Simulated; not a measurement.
# Charge state +1 of N_C in C (Fd-3m)

Wanted: the geometry of N_C at charge +1 in C (Fd-3m), and the states that it brings. We take a cell of 128 host atoms with 1 C taken out and 1 N put in.

Method: plane-wave PAW DFT, PBEsol; relaxation of all atoms of a supercell at fixed charge in a uniform background; PAW set soft_1.

### Step 1. The structure

The cell holds 128 atoms: 127 C and 1 N. Its edges and angles: a = 10.052 Å, b = 10.052 Å, c = 10.052 Å, α = 60.0°, β = 60.0°, γ = 60.0°. It derives from C (space group Fd-3m). Nearest the centre at fractional (0.500, 0.500, 0.500): N85 at 0.00 Å, C54 at 1.54 Å, C84 at 1.54 Å, C78 at 1.54 Å, C86 at 1.54 Å, C91 at 2.51 Å, C87 at 2.51 Å, C61 at 2.51 Å. The cell carries charge +1.

Known beforehand: the electronic dielectric constant, 5.87, and the static one, 5.87, computed on the host (DFPT, PBEsol).

The cell's shortest repeat is 10.1 Å.

### Step 2. Geometry, PBEsol

Random displacements of about 0.04 Å break the site symmetry at the start, so that the relaxation can reach a distorted minimum if there is one. Forces are taken at one point at (¼, ¼, ¼). The cell holds 1 electron fewer than the neutral one, with a uniform background that keeps it neutral on the whole.

qp1.relax/input.yaml

```yaml
crystal:
  lattice:
    - [0.0, 1.77688093, 1.77688093]
    - [1.77688093, 0.0, 1.77688093]
    - [1.77688093, 1.77688093, 0.0]
  atoms:
    - { symbol: C, position: [0.0, 0.0, 0.0] }
    - { symbol: C, position: [0.25, 0.25, 0.25] }
  supercell: [4, 4, 4]
  defects: [{ substitution: { at: 84, symbol: "N" } }]
total_charge: 1
basis:
  ecutwfc: 420
  xc_grid: 2
hamiltonian:
  xc: pbesol
  pseudopotentials: { kind: paw, paw: { folder: soft_1 }, xc_functional: pbe }
kpoints:
  mp_grid: { grid: [1, 1, 1], shift: [0.25, 0.25, 0.25] }
scf:
  occupations: { method: fixed }
  max_iter: 100
output:
  forces: true
  charged_corrections:
    epsilon: 5.87
    static_epsilon: 5.87
    defect_position: [0.5, 0.5, 0.5]
relax:
  f_tol: 0.015
  max_steps: 60
  random_displacement: { amplitude: 0.04, seed: 4888 }
checkpoint:
  write: "../qp1.relax.run"
  compress: false
  write_wavefunctions: true
  write_every: 100000
```

Started as:

```console
$ dft run input.yaml --threads 32 --pin off --max-ram 84787MiB --backend cuda --events-out ev --progress --plain --runs-dir out --max-vram 78GiB
```

Numbers of over 12 decimals in the logs are rounded to 6 here.

The program printed:

```text
[... repeated set-up lines and file paths are left out, and long positions are rounded to six places ...]
Engine: dft, aarch64-unknown-linux-gnu
Pseudopotentials: kind: paw
Pseudopotential: C, paw, valence charge 4, recommended cutoff 420 eV (normal), soft_1/C.paw
Pseudopotential: N, paw, valence charge 5, recommended cutoff 420 eV (normal), soft_1/N.paw
Functional definition: PBEsol
  exchange = pbesol_x
  correlation = pbesol_c
[...]
Crystal: 128 atoms, lattice volume = 718.100 Å³
Basis set: ecut = 420 eV, 14163 PW (Γ), exchange–correlation on 144×144×144 points (8 copies of the dense FFT grid, shifted against one another)
Bands: 384, of which v1, the nominal top of the filled ones, is band 256 counted from 1 (255 counted from 0)
Symmetry: 1 space group operations
k-points: 1
Non-local potential: C, projectors of the file, l = 0: 2, l = 1: 2, l = 2: 1
Non-local potential: N, projectors of the file, l = 0: 2, l = 1: 2, l = 2: 1
PAW form: soft (Blöchl's): semilocal exchange-correlation on the pseudo side does not see the compensation charge
PAW frozen core: C, regenerated for the run's functional, and the local potential with it (the file was generated under x = pbe(κ = 0.804, μ = 0.219515), c = pbe(β = 0.066725))
PAW frozen core: N, regenerated for the run's functional, and the local potential with it (the file was generated under x = pbe(κ = 0.804, μ = 0.219515), c = pbe(β = 0.066725))
PAW one-centre angular grid: C, 110 points (default); XC on 64 Gauss nodes
PAW one-centre angular grid: N, 110 points (default); XC on 64 Gauss nodes
Initial density: superposition of atomic densities (chi_scale 0.1, normalization cell, long waves kept (reshape's long-wave potential 0.20 eV rms))
Initial wavefunctions: pseudopotential atomic-orbital guess
[...]
Functional: x = pbesol(κ = 0.804, μ = 0.123457), c = pbesol(β = 0.046)
SCF iter   1: F=—  HF=-31751.219878 eV  |Δ(HF+E_count)|=         —  Δρ=1.42e-1  dr2=1.10e2  Hψ=1305
preconditioner: auto → Resta (q_TF=auto, 2.579 Å⁻¹)  ε∞=4.3  [insulator: Δε(μ)=4.994 eV  Ē_g=17.276 eV  n_scr=180 (ndim 8)  ℏωp=31.4 eV  f_vac=0.000  ε∞_Penn≈4.3]
SCF iter   2: F=—  HF=-31721.575317 eV  |Δ(HF+E_count)|=    2.96e1  Δρ=7.67e-2  dr2=3.14e1  Hψ=661
[...]
SCF iter   7: F=-31709.645803 eV  HF=-31709.645800 eV  |Δ(HF+E_count)|=   8.37e-5  Δρ=3.64e-5  dr2=4.32e-6  Hψ=1200
SCF 1 converged in 7 iterations: F = -31709.645803 eV  dr2 = 4.32e-6
  greatest PAW one-centre occupation: 0.777 electrons in one spin orbital (limit 2), on the N atom at site 84 (counted from 0), in its partial waves of l = 0
relax step   1: F+E_penalty+E_count = -31709.64580258 eV  Δ(F+E_penalty+E_count) = +0.000e0 eV  max|allowed force component| = 2.788e0 eV/Å  Δτ_max = 0.0000 Å  (7 SCF iters, dr2 threshold 5.63e-6 eV, accepted)
[... the SCF cycles and remarks between the steps are left out from here to the last step ...]
relax step   2: F+E_penalty+E_count = -31713.34606436 eV  Δ(F+E_penalty+E_count) = -3.700e0 eV  max|allowed force component| = 1.313e0 eV/Å  Δτ_max = 0.0490 Å  (5 SCF iters, dr2 threshold 1.00e-4 eV, accepted)
relax step   3: F+E_penalty+E_count = -31714.19846648 eV  Δ(F+E_penalty+E_count) = -8.524e-1 eV  max|allowed force component| = 5.670e-2 eV/Å  Δτ_max = 0.0282 Å  (5 SCF iters, dr2 threshold 1.00e-4 eV, accepted)
relax step   4: F+E_penalty+E_count = -31714.19847019 eV  Δ(F+E_penalty+E_count) = -3.703e-6 eV  max|allowed force component| = 5.672e-2 eV/Å  Δτ_max = 0.0000 Å  (4 SCF iters, accepted)
relax step   5: F+E_penalty+E_count = -31714.19680522 eV  Δ(F+E_penalty+E_count) = +1.665e-3 eV  max|allowed force component| = 1.001e-1 eV/Å  Δτ_max = 0.0037 Å  (5 SCF iters, rejected (line search))
[...]
SCF iter   1: F=—  HF=-31714.199656 eV  |Δ(HF+E_count)|=         —  Δρ=4.98e-4  dr2=1.29e-3  Hψ=728
SCF iter   2: F=—  HF=-31714.199334 eV  |Δ(HF+E_count)|=   3.22e-4  Δρ=2.35e-4  dr2=2.16e-4  Hψ=539
SCF iter   3: F=—  HF=-31714.199297 eV  |Δ(HF+E_count)|=   3.66e-5  Δρ=3.93e-5  dr2=7.51e-6  Hψ=454
SCF iter   4: F=—  HF=-31714.199937 eV  |Δ(HF+E_count)|=   6.40e-4  Δρ=8.58e-6  dr2=4.24e-7  Hψ=505
SCF iter   5: F=-31714.199937 eV  HF=-31714.199937 eV  |Δ(HF+E_count)|=   4.01e-8  Δρ=2.27e-6  dr2=2.81e-8  Hψ=952
SCF 6 converged in 5 iterations: F = -31714.199937 eV  dr2 = 2.81e-8
relax step   6: F+E_penalty+E_count = -31714.19993698 eV  Δ(F+E_penalty+E_count) = -1.467e-3 eV  max|allowed force component| = 6.004e-3 eV/Å  Δτ_max = 0.0018 Å  (5 SCF iters, accepted)
[...]
NSCF: frozen V_eff on 1 k-points
the band table was solved once a step of the walk had ended and its energy, with any forces and stress, was formed, with the checks that follow a solve (2532 applications of the Hamiltonian). They found nothing against the state; [...]
SCF converged after 5 iterations
Free energy (F): -31714.199937 eV
Harris-Foulkes:  -31714.199937 eV  (|F-HF|=4.28e-9)
Internal energy: -31714.199937 eV  (E = F + TS)
E sigma→0 (E₀):  -31714.199937 eV
Fermi energy:    13.320145 eV
--- Per-component energies (eV) ---
  E_band       = 2268.837897
  E_kinetic    = 11544.471927
  E_local      = -7051.304656  (includes V_loc(G=0)·N_el)
  E_nonlocal   = 2946.291956
  E_hartree    = 1683.304984
  E_xc         = -6073.132883
  E_vxc        = -7525.310233  (∫ρ·V_xc dr)
  E_paw        = -12324.893714  (= ΣΔE_a)
  E_vpaw       = -1011.924010  (= ΣTr[D̂ρ^β])
  E_aug_tail   = 0.003459  (compensation charges beyond the density's cutoff)
  E_ewald      = -22441.648871
  E_core_change = 2.707861  (= ΣΔE_core)
  E_smearing   = -0.000000  (= −TS)
  E_closure    = 0.000000  (closes the sum)
  E_deformation_potential = 21.790515  (in the stress; not in F)
  Σ components = -31714.199937   (vs F -31714.199937, Δ=0.00e0)
--- Forces (eV/Å), atoms counted from 1 ---
  atom   1  C      0.00094728     0.00015395     0.00029630
  atom   2  C      0.00121190     0.00033539     0.00058713
  [... 4 atoms left out ...]
  [... 122 more lines of this table ...]
  max |Σ_I F_I| component: 4.73e-6 eV/Å
--- Charged-cell corrections in eV (Makov–Payne, q = +1.000 e, ε = 5.870) ---
  F (periodic)     = -31714.199937  (uncorrected; the corrections below are reported, never added to it)
  E_corr1          = +0.395605  (monopole, q²α_M/2εL)
  F Makov-Payne    = -31713.804332  (F + E_corr1; no measured alignment; for a localised charge, not one spread in a band: unchecked)
  no potential alignment in this run, which stands beside a crystal: run the host's input off dft write-host-input, and read the two finished runs by dft place-levels (neither reads a slab, a wire or a sheet, whose cell leaves a vacuum)
--- Band table (eV) ---
  k-point 0: bands = ["-8.7345", "-7.6792", "-7.0106", "-6.5964", "-6.5964", "-6.3562", "-6.2825", "-6.2824", "-6.1434", "-5.9931", [... rest cut ...]
--- Relaxed structure (6 steps of the walk, 5 accepted, 0 SCFs on fresh bases) ---
  F+E_penalty+E_count = -31714.19993698 eV   max|allowed force component| = 6.004e-3 eV/Å
  atoms:
    - { symbol: C, position: [-0.000655, 4.795689667163092e-5, 0.000211] }
    - { symbol: C, position: [0.061895, 0.062599, 0.062757] }
    [... 4 atoms left out ...]
  [... 122 more lines of this table ...]
```

It took 4.5 s on 1 × NVIDIA GB200 with 32 threads of Arm Neoverse V2, shared host; peak memory 1.4 GiB; 18 s of CPU time.

Step by step:

```tsv
step	energy less that of the first step (eV)	largest force component (eV/Å)
1	0.0000	2.7876
2	-3.7003	1.3126
3	-4.5527	0.0567
4	-4.5527	0.0567
5	-4.5510	0.1001
6	-4.5541	0.0060
```

Relaxation step 5 was tried and not accepted.

The atoms that moved most (Å, from the sites as typed, ahead of the random displacement, the mean shift of all atoms taken out):

```tsv
atom	dx	dy	dz	length
C86	0.008	0.008	0.008	0.014
C78	-0.007	0.006	-0.007	0.011
C54	0.006	-0.007	-0.006	0.011
C84	-0.006	-0.006	0.006	0.011
C53	-0.008	0.001	0.001	0.008
C83	0.001	0.001	-0.008	0.008
C77	0.001	-0.008	0.001	0.008
C93	-0.001	-0.007	-0.001	0.007
```

The largest force component ends at 0.0060 eV/Å, within the tolerance of 0.015 eV/Å. The energy fell by 4.55 eV, counted from the randomly displaced start.

Neighbours of N85 at the end:

```tsv
atom	distance (Å)
C84	1.550
C78	1.550
C54	1.550
C86	1.552
C117	2.510
C87	2.510
C93	2.510
C115	2.510
C91	2.511
C109	2.511
C55	2.511
C61	2.511
C79	2.511
C83	2.512
C77	2.513
C53	2.513
```

### Step 3. A series in k-points

qp1.kg/input.yaml

```yaml
crystal:
  checkpoint: "../qp1.relax.run"
  host: checkpoint
total_charge: 1
basis:
  ecutwfc: 420
  xc_grid: 2
hamiltonian:
  xc: pbesol
  pseudopotentials: { kind: paw, paw: { folder: soft_1 }, xc_functional: pbe }
kpoints:
  mp_grid: { grid: [1, 1, 1] }
scf:
  occupations: { method: fixed }
  max_iter: 100
output:
  forces: true
  charged_corrections:
    epsilon: 5.87
    static_epsilon: 5.87
    defect_position: [0.5, 0.5, 0.5]
  eigenvalues: true
checkpoint:
  read: "../qp1.relax.run"
  write: "../qp1.kg.run"
  compress: false
  write_wavefunctions: false
  write_every: 100000
```

Single points on the same structure, on 1 × NVIDIA GB200 with 32 threads of Arm Neoverse V2, shared host:

```tsv
setting	threads	energy less the last (eV)	largest force (eV/Å)	SCF cycles	time	peak memory (GiB)
1x1x1 Gamma-centred	32	8.7272	0.058	6	1.5 s	1.2
1x1x1 shifted 0.25 0.25 0.25	32	4.2804	0.006	2	1.6 s	1.4
2x2x2 Gamma-centred	32	0.0606	0.055	6	3 s	1.4
2x2x2 shifted 0.5 0.5 0.5	32	0.0014	0.054	6	2.4 s	1.4
3x3x3 Gamma-centred	32	-0.0021	0.056	6	6.6 s	1.7
4x4x4 shifted 0.5 0.5 0.5	32	0.0000	0.056	6	7.1 s	2.1
```

### Step 4. Results

| Quantity | Value |
| --- | --- |
| charge | +1 |
| total moment | none, the run has no spin polarisation |
| energy gained in the first finished relaxation of this state as set up | 4.55 eV, from the randomly displaced start |
| largest displacement from the ideal sites | 0.01 Å |
| neighbours of N85 | C 1.55, C 1.55, C 1.55, C 1.55, C 2.51, C 2.51, C 2.51, C 2.51, C 2.51, C 2.51, C 2.51, C 2.51, C 2.51, C 2.51 Å |
| move of N85 off its site | 0.00 Å |

What this shows: At charge +1 the cell relaxes by 4.55 eV from its start (a figure that depends in part on that start) in its first finished relaxation; after the last one (PBEsol) atoms stand up to 0.01 Å from the ideal sites. The energy fell by 4.554 eV from the randomly displaced start; against the sites as typed, C86 ends farthest off, by 0.01 Å, once the mean shift is taken out. The character of the states at the filling edge was not obtained, because no run with that analysis finished for this charge. What this leaves open: one k-point off the zone centre stands for the whole zone; PBEsol makes the gap too small and tends to spread out bound carriers.

[Logs are printed without paths, hosts, clocks, repeated set-up lines and the standing remarks that a program may print on its own settings, such as how far it seeks lower states.]

[Hosts, paths, dates, database ids (printed as entryN), source tags and the programs' standing remarks are cut or masked in the printed files.]

[A defect's name tells the site on which it was built; relaxed atoms can leave that site.]

[For some hosts the program warned that the k-mesh of the response run may be too coarse for force constants and the static dielectric constant; such warnings are not shown here.]
